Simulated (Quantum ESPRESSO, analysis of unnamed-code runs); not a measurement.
# Vibrations at H_i in MgO (Fm-3m) from displaced atoms (Quantum ESPRESSO), part 2 of 2

Aim: the highest vibrational modes at H_i in MgO (Fm-3m), charge 0, from forces under small displacements. Model: a cell of 54 host atoms with 1 H put in.

Quantum ESPRESSO 7.5; Quantum ESPRESSO plane-wave DFT, PBEsol, GBRV 1.5 PBEsol potentials; relaxation and finite-displacement force constants of a defect supercell.

So far: Starting point; Relaxation.

### 2. Relaxation (continued)

Level of this step: Quantum ESPRESSO plane-wave DFT, PBEsol, GBRV 1.5 PBEsol potentials; relaxation of all atoms of a defect supercell at fixed charge in a uniform background (Quantum ESPRESSO).

Relaxation path (22 of 43):

```csv
step,energy less that of the first step (eV)
0,0.0000
2,-2.2233
4,-4.0225
6,-4.1510
8,-4.2008
10,-4.2156
12,-4.2209
14,-4.2274
16,-4.2378
18,-4.2582
20,-4.3234
22,-4.3757
24,-4.4185
26,-4.4488
28,-4.4725
30,-4.4823
32,-4.4895
34,-4.4965
36,-4.5007
38,-4.5029
40,-4.5038
42,-4.5040
```

The atoms that moved most (Å):

```csv
atom,dx,dy,dz,length
H55,0.420,-0.521,-0.537,0.858
Mg45,-0.185,0.081,0.037,0.206
Mg33,0.055,-0.166,0.083,0.194
Mg29,0.037,0.075,-0.162,0.182
Mg47,-0.019,0.083,-0.016,0.087
Mg51,-0.011,0.007,0.076,0.077
Mg9,-0.015,0.026,0.060,0.067
O38,-0.060,0.025,0.008,0.065
```

First to last step the energy falls by 4.504 eV; the largest move, 0.86 Å, is that of H55.

### 3. Displaced atoms

Forces at +u and −u give one row of force constants by a central difference; the threshold is tighter, since small differences of forces are read.

5 atoms, the light atom and those nearest to it (O28, Mg29, Mg33, Mg45 and H55) are moved by ±0.015 Å along x, y and z, one at a time: 30 runs. The first:

pw.in reads:

```
&CONTROL
  calculation = 'scf'
  prefix = 'pwscf'
  outdir = './tmp'
  pseudo_dir = './pseudo'
  tprnfor = .true.
  disk_io = 'low'
/
&SYSTEM
  ibrav = 0
  nat = 55
  ntyp = 3
  ecutwfc = 45
  ecutrho = 360
  nbnd = 225
  occupations = 'smearing'
  smearing = 'fd'
  degauss = 0.00073499
  nspin = 2
  starting_magnetization(1) = 0.05
  starting_magnetization(2) = 0.0833
  starting_magnetization(3) = 0.5
  tot_magnetization = 1
  nosym = .true.
/
&ELECTRONS
  conv_thr = 1d-09
  electron_maxstep = 100
  mixing_beta = 0.3
  startingpot = 'file'
  startingwfc = 'file'
/
ATOMIC_SPECIES
Mg    24.3050 mg_pbesol_v1.4.uspp.F.UPF
O     15.9990 o_pbesol_v1.2.uspp.F.UPF
H      1.0080 h_pbesol_v1.4.uspp.F.UPF
CELL_PARAMETERS angstrom
   0.0000000000    6.3223203595    6.3223203595
   6.3223203595    0.0000000000    6.3223203595
   6.3223203595    6.3223203595    0.0000000000
ATOMIC_POSITIONS crystal
Mg     0.0016112910   -0.0021392122   -0.0018568635
O      0.1690213831    0.1654706513    0.1655838318
[... 19 atom lines left out ...]
O      0.5034021660    0.1696913030    0.5000689827
[... 3 atom lines left out ...]
O      0.5034232850    0.4997221946    0.1702139438
[... 1 atom line left out ...]
O      0.5039717897    0.5028523195    0.5029719572
[... 16 atom lines left out ...]
Mg     0.6901475468    0.3186274383    0.3190625143
[... 5 atom lines left out ...]
Mg     0.6738302400    0.6701451078    0.3264469449
[... 3 atom lines left out ...]
H      0.4589230888    0.4556285582    0.4552416230
K_POINTS gamma
```

Started as:

```sh
OMP_NUM_THREADS=1 mpirun -n 4 pw.x -in pw.in > pw.out
```

Output:

```text
[shortened: banners, details of potentials and solvers, and blank lines are left out]
[banner, memory and clock lines left out]
     gamma-point specific algorithms are used
     one sub-group per band group will be used
     bravais-lattice index     =            0
     lattice parameter (alat)  =      16.8963  a.u.
     unit-cell volume          =    3410.7987 (a.u.)^3
     number of atoms/cell      =           55
     number of atomic types    =            3
     number of electrons       =       433.00 (up: 217.00, down: 216.00)
     number of Kohn-Sham states=          225
     kinetic-energy cutoff     =      45.0000  Ry
     charge density cutoff     =     360.0000  Ry
     scf convergence threshold =      1.0E-09
     mixing beta               =       0.3000
     number of iterations used =            8  plain     mixing
     Exchange-correlation= SLA  PW   PSX  PSC
                           (   1   4  10   8   0   0   0)
     crystal axes: (cart. coord. in units of alat)
[...]
total energy              =   -4256.02495333 Ry
     estimated scf accuracy    <       0.02635480 Ry
     total magnetization       =     1.00 Bohr mag/cell
[...]
iteration # 10     ecut=    45.00 Ry     beta= 0.30
[...]
k = 0.0000 0.0000 0.0000 (  8631 PWs)   bands (ev):
   -64.4206 -64.4094 -64.4077 -64.2674 -64.2659 -64.2527 -64.1705 -64.1685
[...]
k = 0.0000 0.0000 0.0000 (  8631 PWs)   bands (ev):
   -64.4138 -64.4028 -64.4011 -64.2620 -64.2605 -64.2473 -64.1666 -64.1646
[...]
the spin up/dw Fermi energies are    12.9462   10.4473 ev
!    total energy              =   -4256.02418920 Ry
     estimated scf accuracy    <          2.7E-10 Ry
[...]
total magnetization       =     1.00 Bohr mag/cell
     absolute magnetization    =     1.04 Bohr mag/cell
     convergence has been achieved in  10 iterations
     Forces acting on atoms (cartesian axes, Ry/au):
     atom    1 type  1   force =     0.00002022   -0.00001444    0.00000861
[...]
Total force =     0.015186     Total SCF correction =     0.000066
```

Hardware: 4 MPI ranks of Arm Neoverse V1, shared host.

Force on H55 when it is itself moved (eV/Å):

```csv
move,Fx,Fy,Fz
−x,0.1930,0.1257,0.1164
+x,-0.1843,-0.1264,-0.1355
−y,0.1249,0.1947,0.1163
+y,-0.1272,-0.1845,-0.1355
−z,0.1249,0.1256,0.1831
+z,-0.1270,-0.1262,-0.1911
```

### 4. The modes

The force constants among the moved atoms are symmetrised, corrected on the diagonal by the sum over all atoms, weighted by the masses and diagonalised.

Frequencies (cm⁻¹): 222, 291, 292, 306, 307, 318, 355, 356, 359, 359, 370, 428, 1088, 1098, 2901.

The highest, neighbours within 1.3 cm⁻¹ together:

```csv
mode (cm⁻¹),modes,mostly on,share
2901,1,H55,0.94
1098,1,H55,0.94
1088,1,H55,0.94
428,1,3 Mg atoms,1.00
370,1,3 Mg atoms,0.94
359,2,3 Mg atoms,0.98
356,2,O28 and 3 Mg,1.00
318,1,3 Mg atoms,1.00
```

With one mass changed (modes that lie mostly on that atom and can be followed):

```csv
atom,new mass (u),mode (cm⁻¹),with the new mass (cm⁻¹),old over new
H55,2.014,2901,2112,1.373
H55,2.014,1098,803,1.368
H55,2.014,1088,796,1.366
```

### 5. Results

| Property | Result |
| --- | --- |
| atoms displaced | 5 |
| highest modes | 2901, 1098, 1088, 428 cm⁻¹ |
| highest mode lies on | H55, share 0.94 |

The highest mode lies at 2901 cm⁻¹, with a share of 0.94 on H55. In the relaxed cell the nearest neighbours of H55 are O28 at 1.01 Å, Mg33 at 1.92 Å and Mg45 at 1.92 Å. Whether the electrons beyond those of H⁺ bind to the hydrogen or fill the cell's lowest conduction state wasn't tested here. A mass of 2.01 u on H55 moves the 2901 cm⁻¹ mode to 2112 cm⁻¹, a ratio of 1.373 against 1.414 for the atom alone on a fixed wall. The host's spectrum isn't part of this session; modes inside it are discrete here only because the other atoms are held. Limits: harmonic modes at zero temperature, one cell at the zone centre, and PBEsol's own bond lengths, which move frequencies by a few per cent; hydrogen in a bridge or a short hydrogen bond is strongly anharmonic, and modes on the outer displaced atoms depend on the cut.

[Logs are printed without paths, hosts, clocks, repeated set-up lines and the standing remarks that a program may print on its own settings, such as how far it seeks lower states.]

[Hosts, paths, dates, database ids (printed as entryN), source tags and the programs' standing remarks are cut or masked in the printed files.]
